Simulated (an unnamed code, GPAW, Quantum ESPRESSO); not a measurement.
# Bands by layer and vacuum level of monolayer T-CdCl2, part 8 of 8

Wanted: the bands by layer, the work function or ionisation potential, and valence spectra of monolayer T-CdCl2. Spin–orbit coupling is left out of the bands unless a step names it.

unnamed code, Quantum ESPRESSO 7.5 and GPAW 26.7.0; DFT, LDA, plane-wave PAW, default files, scalar-relativistic (the session's first sound run).

So far. Step 2 (The crystal that the slab is cut from): At this lattice the functional leaves a pressure of -3.4 GPa, which narrows the bands against the functional's own equilibrium. Step 4 (Bands by layer): The largest force component on a free atom is 0.082 eV/Å. The relaxation held a dispersion term that this run leaves out, so the two needn't agree; the term doesn't enter the levels.

### Step 10. GPAW with atomic orbitals (continued)

Level of this step: DFT, LDA, PAW datasets of GPAW, numerical atomic orbitals (LCAO), scalar-relativistic (GPAW).

From the valence-band maximum. Planar mean, electrostatic potential against z:

z (Å), planar mean, electrostatic potential (eV) and a bar from the least value:
```
      0.0       8.16 ##############################
      0.5       8.16 ##############################
      1.0       8.16 ##############################
      1.5       8.16 ##############################
      2.0       8.16 ##############################
      2.5       8.16 ##############################
      3.0       8.16 ##############################
      3.5       8.16 ##############################
      4.0       8.16 ##############################
      4.5       8.16 ##############################
      5.0       8.16 ##############################
      5.5       8.15 ##############################
      6.0       8.03 ##############################
      6.5       7.26 ############################
      7.0       3.16 #####################
      7.5      -8.50 #
      8.0      -3.40 ##########
      8.5      -4.25 #########
      9.0      -9.20 
      9.5      -2.66 ###########
     10.0      -5.65 ######
     10.5      -5.70 ######
     11.0       4.82 ########################
     11.5       7.58 #############################
     12.0       8.08 ##############################
     12.5       8.15 ##############################
     13.0       8.16 ##############################
     13.5       8.16 ##############################
     14.0       8.16 ##############################
     14.5       8.16 ##############################
     15.0       8.16 ##############################
     15.5       8.16 ##############################
     16.0       8.16 ##############################
     16.5       8.16 ##############################
     17.0       8.16 ##############################
     17.5       8.16 ##############################
```

The DOS has structure finer than the step of the table below, so its rows give means over 0.5 eV, whole bins alone (the curve runs from -14.9 to 7.96 eV). Peaks (eV: height): -13.04: 11.1, -5.84: 22.0, -3.44: 3.65, -1.24: 4.53, -0.14: 10.8, 5.26: 4.22, 7.66: 2.91.

DOS against E, zero at the valence-band maximum; means over each step:

```csv
E (eV),DOS (states/eV/cell)
-14.5,0
-14.0,0.0607
-13.5,1.97
-13.0,5.94
-12.5,0.0273
-12.0,0
-11.5,0
-11.0,0
-10.5,0
-10.0,0
-9.5,0
-9.0,0
-8.5,0
-8.0,0
-7.5,0
-7.0,9.0e-5
-6.5,3.39
-6.0,14.4
-5.5,2.18
-5.0,0
-4.5,0
-4.0,0.0133
-3.5,2.23
-3.0,1.50
-2.5,2.27
-2.0,2.54
-1.5,3.33
-1.0,3.09
-0.5,3.13
0.0,5.88
0.5,0.00702
1.0,0
1.5,0
2.0,0
2.5,0
3.0,0
3.5,0
4.0,0.0953
4.5,0.364
5.0,1.86
5.5,1.67
6.0,0.0680
6.5,0.352
7.0,0.843
7.5,1.76
```

Levels are drawn here with a half width of 0.2 eV, so heights of A(k,E) don't compare between steps with other widths.

### Step 11. Cross-check between programs

Each program ran the same cell and functional with its own potentials and basis. Levels are from each run's zero of energy. The LCAO run uses a double-zeta polarised basis, which isn't converged: its levels can miss those of plane waves by tenths of an eV or more, filled ones included.

```csv
quantity,unnamed code,QE,GPAW,GPAW LCAO
"ionisation potential, upper face (eV)",8.11,8.09,8.10,8.16
level at S (eV),-1.65,-1.67,-1.67,-1.68
level at S (eV),-1.21,-1.23,-1.23,-1.20
level at S (eV),-0.10,-0.11,-0.11,-0.07
level at S (eV),0.00,0.00,0.00,0.00
level at Γ (eV),-0.67,-0.69,-0.69,-0.68
level at Γ (eV),-0.57,-0.60,-0.59,-0.55
level at Γ (eV),-0.01,-0.01,-0.01,-0.01
level at Γ (eV),0.00,0.00,0.00,-0.01
level at N (eV),-1.67,-1.70,-1.69,-1.71
level at N (eV),-1.19,-1.22,-1.22,-1.19
level at N (eV),-0.11,-0.11,-0.11,-0.07
level at N (eV),-0.01,-0.01,-0.01,-0.01
```

### Step 12. Outcome

```
ionisation potential          : 8.11 eV
electron affinity (Kohn–Sham) : 4.21 eV
```

The valence top of monolayer T-CdCl2 lies 8.11 eV below the vacuum and the lowest empty level 4.21 eV. The gap on the path is nearly direct (the least direct gap, at Γ, is within 0.03 eV). The scalar-relativistic gap is 0.64 eV wider than in the crystal as given, the usual direction, since the bands that disperse along the stacking narrow in few sheets; relaxation of the sheet may add to it. At 21.2 eV the valence spectrum has its highest listed peaks within 10.8 eV at 0.2 eV (Cl 3p), 1.2 eV (Cl 3p), 1.6 eV (Cl 3p), 2.1 eV (Cl 3p) and 6.0 eV (Cd 4d). At 1486.7 eV the valence spectrum has its highest listed peak within 13 eV at 6.0 eV (Cd 4d). The shell named is the one with most of the intensity, cross sections included, not always the one with most states there. In the main run, from 1486.7 eV towards hard X-rays the Cl 3s share grows by 32 points, as its cross section falls more slowly with photon energy than those of the shells it gains on. The plane-wave programs agree on the ionisation potential, upper face to 0.01 eV. Over the 12 levels in this table, those of QE differ from the unnamed code's by 0.014 eV on average and 0.027 eV at most, matching each to the nearest level within 0.3 eV. Over the 12 levels in this table, those of GPAW differ from the unnamed code's by 0.012 eV on average and 0.025 eV at most, matching each to the nearest level within 0.3 eV. Over the 12 levels in this table, those of GPAW LCAO differ from the unnamed code's by 0.016 eV on average and 0.037 eV at most, matching each to the nearest level within 0.3 eV. The structure comes from a computed Materials Project entry, not from a measurement. The in-plane lattice is the parent's, not this functional's own, and band edges are sensitive to such strain. Semilocal functionals put filled localised shells such as Cd 4d too near the top of the filled states. Spin–orbit coupling is left out, which matters for the heavy atoms here. The affinity uses the Kohn–Sham gap, which is too small, so the true affinity is lower and the true ionisation potential usually higher.

Wall times in the study that this comes from, which may hold more runs than are used here (CdCl2, 3 atoms), on shared hosts:

| program | run | level | k-mesh | cutoff | hardware | wall time |
| --- | --- | --- | --- | --- | --- | --- |
| unnamed code | SCF, states at listed k-points, fields at the nuclei and DOS | LDA | 8×8×1 | 420 eV | 4 threads of Arm Neoverse V1 | 5.9 s |

Each time is that of one step. Some steps read the files of earlier runs, which need not all be listed here.

[Logs are printed without paths, hosts, clocks, repeated set-up lines and the standing remarks that a program may print on its own settings, such as how far it seeks lower states.]

[Hosts, paths, dates, database ids (printed as entryN), source tags and the programs' standing remarks are cut or masked in the printed files.]

[Maps of the electrostatic potential energy from the unnamed code leave out the sawtooth potential of an applied field or a dipole correction, so their vacuum need not be flat; work functions include it.]
